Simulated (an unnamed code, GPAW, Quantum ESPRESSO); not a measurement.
# TiSi2: valence-band photoemission, part 4 of 8

What would valence photoemission of TiSi2 look like, and what sets its shape?

unnamed code, Quantum ESPRESSO 7.5 and GPAW 26.7.0; DFT, PBE, plane-wave PAW, default files, scalar-relativistic (the session's first sound run).

So far. Step 2 (Self-consistent run, DOS and bands): At the Fermi level the DOS is 2.18 states/eV a cell, and on the broadened curves Ti 3d holds 70 % of the total there. Step 5 (The same cell in Quantum ESPRESSO): The run ends at a pressure of 2.25 GPa, with forces up to 0.20 eV/Å.

The database entry behind the starting cell is an old determination (1939), so it need not match the best structure at ambient conditions.

### Step 6. Quantum ESPRESSO: denser mesh

Level of this step: DFT, PBE, plane waves, ultrasoft GBRV pseudopotentials, scalar-relativistic (Quantum ESPRESSO).

The levels for the density of states are solved on the fixed potential, without another SCF cycle.

nscf.in

```
&control
  calculation = 'nscf'
  prefix = 'pes'
  outdir = './tmp'
  pseudo_dir = './pp'
  verbosity = 'high'
/
&system
  ibrav = 0
  nat = 6
  ntyp = 2
  ecutwfc = 40.0
  ecutrho = 200.0
  occupations = 'smearing'
  nbnd = 36
  smearing = 'fd'
  degauss = 0.00367
/
&electrons
  conv_thr = 6e-09
  mixing_beta = 0.5
  electron_maxstep = 120
  diago_full_acc = .true.
/
ATOMIC_SPECIES
Ti 47.8670 ti_pbe_v1.4.uspp.F.UPF
Si 28.0850 si_pbe_v1.uspp.F.UPF
CELL_PARAMETERS angstrom
 0.000000000 4.118000000 4.261500000
 2.386500000 0.000000000 4.261500000
 2.386500000 4.118000000 0.000000000
ATOMIC_POSITIONS crystal
Ti 0.500000000 0.500000000 0.500000000
Ti 0.750000000 0.750000000 0.750000000
Si 0.833000000 0.167000000 0.833000000
Si 0.167000000 0.833000000 0.167000000
Si 0.417000000 0.083000000 0.417000000
Si 0.083000000 0.417000000 0.083000000
K_POINTS automatic
14 14 14 0 0 0
```

Run with:

```console
$ OMP_NUM_THREADS=1 mpirun -n 2 pw.x -nk 2 -in nscf.in > nscf.out
```

What it wrote:

```text
[banner, memory and clock lines left out]
Program PWSCF v.7.5 starts

          URL

     Atomic positions and unit cell read from directory:
     ./tmp/pes.save/

     Message from routine setup:
     using ibrav=0 with symmetry is DISCOURAGED, use correct ibrav instead

     G-vector sticks info

     bravais-lattice index     =            0
     lattice parameter (alat)  =      11.1986  a.u.
     unit-cell volume          =     565.2452 (a.u.)^3
     number of atoms/cell      =            6
     number of atomic types    =            2
     number of electrons       =        40.00
     number of Kohn-Sham states=           36
     kinetic-energy cutoff     =      40.0000  Ry
     charge density cutoff     =     200.0000  Ry
     Exchange-correlation= SLA  PW   PBE  PBE
                           (   1   4   3   4   0   0   0)

     celldm(1)=  11.198649  celldm(2)=   0.000000  celldm(3)=   0.000000
     celldm(4)=   0.000000  celldm(5)=   0.000000  celldm(6)=   0.000000

     crystal axes: (cart. coord. in units of alat)
               a(1) = (   0.000000   0.694896   0.719111 )
               a(2) = (   0.402712   0.000000   0.719111 )
               a(3) = (   0.402712   0.694896   0.000000 )

     reciprocal axes: (cart. coord. in units 2 pi/alat)
               b(1) = ( -1.241582  0.719533  0.695303 )
               b(2) = (  1.241582 -0.719533  0.695303 )
               b(3) = (  1.241582  0.719533 -0.695303 )

     PseudoPot. # 1 for Ti read from file:
     ./pp/ti_pbe_v1.4.uspp.F.UPF
     Pseudo is Ultrasoft + core correction, Zval = 12.0
     Generated by new atomic code, or converted to UPF format
     Using radial grid of  851 points,  6 beta functions with:
                l(1) =   0
                l(2) =   0
                l(3) =   1
                l(4) =   1
                l(5) =   2
                l(6) =   2
     Q(r) pseudized with  6 coefficients,  rinner =    1.000   1.000   1.000
                                                       1.000   1.000

     PseudoPot. # 2 for Si read from file:
     ./pp/si_pbe_v1.uspp.F.UPF
     Pseudo is Ultrasoft + core correction, Zval =  4.0
     Generated by new atomic code, or converted to UPF format
     Using radial grid of  899 points,  6 beta functions with:
                l(1) =   0
                l(2) =   0
                l(3) =   1
                l(4) =   1
                l(5) =   2
                l(6) =   2
     Q(r) pseudized with  8 coefficients,  rinner =    0.900   0.900   0.900
                                                       0.900   0.900

     atomic species   valence    mass     pseudopotential
     Ti               12.00    47.86700     Ti( 1.00)
     Si                4.00    28.08500     Si( 1.00)

      8 Sym. Ops., with inversion, found ( 4 have fractional translation)

                                    s                        frac. trans.

      isym =  1     identity

 cryst.   s( 1) = (     1          0          0      )
                  (     0          1          0      )
                  (     0          0          1      )

 cart.    s( 1) = (  1.0000000 -0.0000000  0.0000000 )
                  ( -0.0000000  1.0000000  0.0000000 )
                  ( -0.0000000  0.0000000  1.0000000 )

      isym =  2     180 deg rotation - cart. axis [0,0,1]

 cryst.   s( 2) = (     0          1         -1      )
                  (     1          0         -1      )
                  (     0          0         -1      )

 cart.    s( 2) = ( -1.0000000  0.0000000  0.0000000 )
                  (  0.0000000 -1.0000000  0.0000000 )
                  (  0.0000000 -0.0000000  1.0000000 )

      isym =  3     180 deg rotation - cart. axis [0,1,0]

 cryst.   s( 3) = (     0         -1          1      )
                  (     0         -1          0      )
                  (     1         -1          0      )

 cart.    s( 3) = ( -1.0000000 -0.0000000 -0.0000000 )
                  (  0.0000000  1.0000000 -0.0000000 )
                  (  0.0000000  0.0000000 -1.0000000 )

      isym =  4     180 deg rotation - cart. axis [1,0,0]

 cryst.   s( 4) = (    -1          0          0      )
                  (    -1          0          1      )
                  (    -1          1          0      )

 cart.    s( 4) = (  1.0000000  0.0000000 -0.0000000 )
                  ( -0.0000000 -1.0000000 -0.0000000 )
                  ( -0.0000000 -0.0000000 -1.0000000 )

      isym =  5     inversion

 cryst.   s( 5) = (    -1          0          0      )    f =( -0.2500000 )
                  (     0         -1          0      )       ( -0.2500000 )
                  (     0          0         -1      )       ( -0.2500000 )

 cart.    s( 5) = ( -1.0000000  0.0000000 -0.0000000 )    f =( -0.2013560 )
                  (  0.0000000 -1.0000000 -0.0000000 )       ( -0.3474478 )
                  (  0.0000000 -0.0000000 -1.0000000 )       ( -0.3595553 )

      isym =  6     inv. 180 deg rotation - cart. axis [0,0,1]

 cryst.   s( 6) = (     0         -1          1      )    f =( -0.2500000 )
                  (    -1          0          1      )       ( -0.2500000 )
                  (     0          0          1      )       ( -0.2500000 )

 cart.    s( 6) = (  1.0000000 -0.0000000 -0.0000000 )    f =( -0.2013560 )
                  ( -0.0000000  1.0000000 -0.0000000 )       ( -0.3474478 )
                  ( -0.0000000  0.0000000 -1.0000000 )       ( -0.3595553 )

      isym =  7     inv. 180 deg rotation - cart. axis [0,1,0]

 cryst.   s( 7) = (     0          1         -1      )    f =( -0.2500000 )
                  (     0          1          0      )       ( -0.2500000 )
                  (    -1          1          0      )       ( -0.2500000 )

 cart.    s( 7) = (  1.0000000  0.0000000  0.0000000 )    f =( -0.2013560 )
                  ( -0.0000000 -1.0000000  0.0000000 )       ( -0.3474478 )
                  ( -0.0000000 -0.0000000  1.0000000 )       ( -0.3595553 )

      isym =  8     inv. 180 deg rotation - cart. axis [1,0,0]

 cryst.   s( 8) = (     1          0          0      )    f =( -0.2500000 )
                  (     1          0         -1      )       ( -0.2500000 )
                  (     1         -1          0      )       ( -0.2500000 )

 cart.    s( 8) = ( -1.0000000 -0.0000000  0.0000000 )    f =( -0.2013560 )
                  (  0.0000000  1.0000000  0.0000000 )       ( -0.3474478 )
                  (  0.0000000  0.0000000  1.0000000 )       ( -0.3595553 )

   Cartesian axes

     site n.     atom                  positions (alat units)
         1        Ti     tau(   1) = (   0.4027121   0.6948956   0.7191106  )
         2        Ti     tau(   2) = (   0.6040681   1.0423434   1.0786660  )
[...]

     Check: negative core charge=   -0.000003

     The potential is recalculated from file :
     ./tmp/pes.save/charge-density

     negative rho (up, down):  1.409E-03 0.000E+00
     Starting wfcs are   36 randomized atomic wfcs

     Band Structure Calculation
     Davidson diagonalization with overlap

     Computing kpt #:     1  of   214 on this pool

     Computing kpt #:     2  of   214 on this pool

     Computing kpt #:     3  of   214 on this pool

     Computing kpt #:     4  of   214 on this pool

     Computing kpt #:     5  of   214 on this pool

     Computing kpt #:     6  of   214 on this pool

     Computing kpt #:     7  of   214 on this pool

     Computing kpt #:     8  of   214 on this pool

     Computing kpt #:     9  of   214 on this pool

     Computing kpt #:    10  of   214 on this pool

     Computing kpt #:    11  of   214 on this pool

     Computing kpt #:    12  of   214 on this pool

     Computing kpt #:    13  of   214 on this pool

     Computing kpt #:    14  of   214 on this pool

     Computing kpt #:    15  of   214 on this pool

     Computing kpt #:    16  of   214 on this pool

[...]
Computing kpt #:   207  of   214 on this pool

     Computing kpt #:   208  of   214 on this pool

     Computing kpt #:   209  of   214 on this pool

     Computing kpt #:   210  of   214 on this pool

     Computing kpt #:   211  of   214 on this pool

     Computing kpt #:   212  of   214 on this pool

     Computing kpt #:   213  of   214 on this pool

     Computing kpt #:   214  of   214 on this pool

     ethr =  1.50E-11,  avg # of iterations = 43.1

     End of band structure calculation

          k = 0.0000 0.0000 0.0000 (  2403 PWs)   bands (ev):

   -43.5819 -43.5530 -19.9735 -19.9564 -19.8784 -19.8634 -19.8457 -19.8420
     0.0635   5.7987   6.9399   7.2926   7.8288   8.8034   8.8612  10.0167
    10.4060  10.7053  10.9337  11.1484  11.7201  14.6779  15.8638  15.9605
    16.0459  16.0827  16.3446  16.3894  16.5281  16.8275  16.9284  17.0812
    17.3185  19.7223  19.7628  23.0052

     occupation numbers
     1.0000   1.0000   1.0000   1.0000   1.0000   1.0000   1.0000   1.0000
     1.0000   1.0000   1.0000   1.0000   1.0000   1.0000   1.0000   1.0000
     1.0000   1.0000   1.0000   1.0000   1.0000   0.0000   0.0000   0.0000
     0.0000   0.0000   0.0000   0.0000   0.0000   0.0000   0.0000   0.0000
     0.0000   0.0000   0.0000   0.0000

          k = 0.0887 0.0514-0.0497 (  2413 PWs)   bands (ev):

   -43.5816 -43.5533 -19.9733 -19.9563 -19.8798 -19.8634 -19.8456 -19.8419
     0.1179   5.7358   6.6813   7.1933   8.0034   8.8389   8.9492  10.1133
    10.2226  10.6684  11.1570  11.1806  11.7071  14.6229  15.8208  15.8585
    16.0928  16.1087  16.2315  16.3623  16.4261  16.9880  17.1098  17.2623
    17.4570  19.7607  19.9266  22.7399

     occupation numbers
     1.0000   1.0000   1.0000   1.0000   1.0000   1.0000   1.0000   1.0000
     1.0000   1.0000   1.0000   1.0000   1.0000   1.0000   1.0000   1.0000
     1.0000   1.0000   1.0000   1.0000  
[... cut ...]
6  16.4862  16.7888  17.1128  17.6545  18.1096  18.9294
    19.5060  19.6387  20.0833  20.6533

     occupation numbers
     1.0000   1.0000   1.0000   1.0000   1.0000   1.0000   1.0000   1.0000
     1.0000   1.0000   1.0000   1.0000   1.0000   1.0000   1.0000   1.0000
[...]
0.0000   0.0000   0.0000   0.0000

          k =-1.2416 0.0000 0.2980 (  2416 PWs)   bands (ev):

[...]
19.6480  19.6480  20.4398  20.4398

     occupation numbers
[...]
0.0000   0.0000   0.0000   0.0000

          k =-0.1774 0.5140-0.1987 (  2415 PWs)   bands (ev):

[...]
19.1437  20.0455  20.3824  20.8383

     occupation numbers
[...]
0.0000   0.0000   0.0000   0.0000

          k =-0.0887 0.5653-0.2483 (  2415 PWs)   bands (ev):

[...]
19.4247  19.6090  20.1956  21.1144

     occupation numbers
[...]
0.0000   0.0000   0.0000   0.0000

          k =-0.0000 0.6167-0.2980 (  2420 PWs)   bands (ev):

[...]
19.5256  19.6959  20.2075  20.7784

     occupation numbers
[...]
0.0000   0.0000   0.0000   0.0000

          k =-0.0887 0.4626-0.1490 (  2409 PWs)   bands (ev):

[...]
19.5325  20.4158  20.5032  20.5447

     occupation numbers
[...]
0.0000   0.0000   0.0000   0.0000

          k =-0.0000 0.5140-0.1987 (  2403 PWs)   bands (ev):

[...]
occupation numbers
[...]
k = 0.0000 0.4112-0.0993 (  2409 PWs)   bands (ev):

[...]
occupation numbers
[...]
k = 0.0000 0.4112-0.0000 (  2418 PWs)   bands (ev):

[...]
occupation numbers
[...]
k = 0.0887 0.4626-0.0497 (  2408 PWs)   bands (ev):

[...]
occupation numbers
[...]
k = 0.1774 0.5140-0.0993 (  2413 PWs)   bands (ev):

[...]
occupation numbers
[...]
k =-0.9755-0.1542 0.5463 (  2424 PWs)   bands (ev):

[...]
occupation numbers
[...]
k =-0.8868-0.1028 0.4966 (  2428 PWs)   bands (ev):

[...]
occupation numbers
[...]
k =-0.7982-0.0514 0.4470 (  2419 PWs)   bands (ev):

[...]
occupation numbers
[...]
k =-0.7095 0.0000 0.3973 (  2419 PWs)   bands (ev):

[...]
k = 0.1774 0.4112-0.0000 (  2405 PWs)   bands (ev):

[...]
k = 0.2661 0.4626-0.0497 (  2417 PWs)   bands (ev):

[...]
k =-0.8868-0.2056 0.5960 (  2417 PWs)   bands (ev):

[...]
k =-0.7982-0.1542 0.5463 (  2428 PWs)   bands (ev):

[...]
occupation numbers
[...]
k =-0.7095-0.1028 0.4966 (  2426 PWs)   bands (ev):

[...]
occupation numbers
[...]
k =-0.6208-0.0514 0.4470 (  2428 PWs)   bands (ev):

[...]
occupation numbers
[...]
k =-0.5321-0.0000 0.3973 (  2429 PWs)   bands (ev):

[...]
occupation numbers
[...]
k = 0.3547 0.4112-0.0000 (  2413 PWs)   bands (ev):

[...]
18.9164  18.9558  20.6995  21.2291

     occupation numbers
[...]
0.0000   0.0000   0.0000   0.0000

          k =-0.7982-0.2570 0.6456 (  2415 PWs)   bands (ev):

[...]
18.9098  19.1937  20.1956  21.1614

     occupation numbers
[...]
0.0000   0.0000   0.0000   0.0000

          k =-0.7095-0.2056 0.5960 (  2420 PWs)   bands (ev):

[...]
19.1504  19.7191  19.7781  20.4939

     occupation numbers
[...]
0.0000   0.0000   0.0000   0.0000

          k =-0.6208-0.1542 0.5463 (  2419 PWs)   bands (ev):

[...]
15.2537  15.5412  15.9405  16.4501  16.8997  17.1808  18.3108  18.8578
    19.4038  19.5244  19.7184  20.6461

     occupation numbers
     1.0000   1.0000   1.0000   1.0000   1.0000   1.0000   1.0000   1.0000
     1.0000   1.0000   1.0000   1.0000   1.0000   1.0000   1.0000   1.0000
     1.0000   1.0000   1.0000   1.0000   0.0000   0.0000   0.0000   0.0000
     0.0000   0.0000   0.0000   0.0000   0.0000   0.0000   0.0000   0.0000
     0.0000   0.0000   0.0000   0.0000

          k =-0.5321-0.1028 0.4966 (  2420 PWs)   bands (ev):

   -43.5724 -43.5622 -19.9605 -19.9388 -19.9164 -19.8766 -19.8491 -19.8337
     2.0529   3.3577   4.5801   5.7500   8.7024   9.5174   9.8807  10.6046
    10.6536  11.2812  11.7125  12.1199  13.7875  13.7926  14.6885  15.0431
    15.2037  15.5368  16.1671  16.4683  16.8590  17.0758  18.3
```

Numbers from this step:

```yaml
fermi_energy: 12.66 eV
```

(Continued in part 5 of 8.)

[Logs are printed without paths, hosts, clocks, repeated set-up lines and the standing remarks that a program may print on its own settings, such as how far it seeks lower states.]

[Hosts, paths, dates, database ids (printed as entryN), source tags and the programs' standing remarks are cut or masked in the printed files.]

[Maps of the electrostatic potential energy from the unnamed code leave out the sawtooth potential of an applied field or a dipole correction, so their vacuum need not be flat; work functions include it.]

[Peak lists hold at most the 14 tallest peaks of each spectrum; further lines can be left out.]
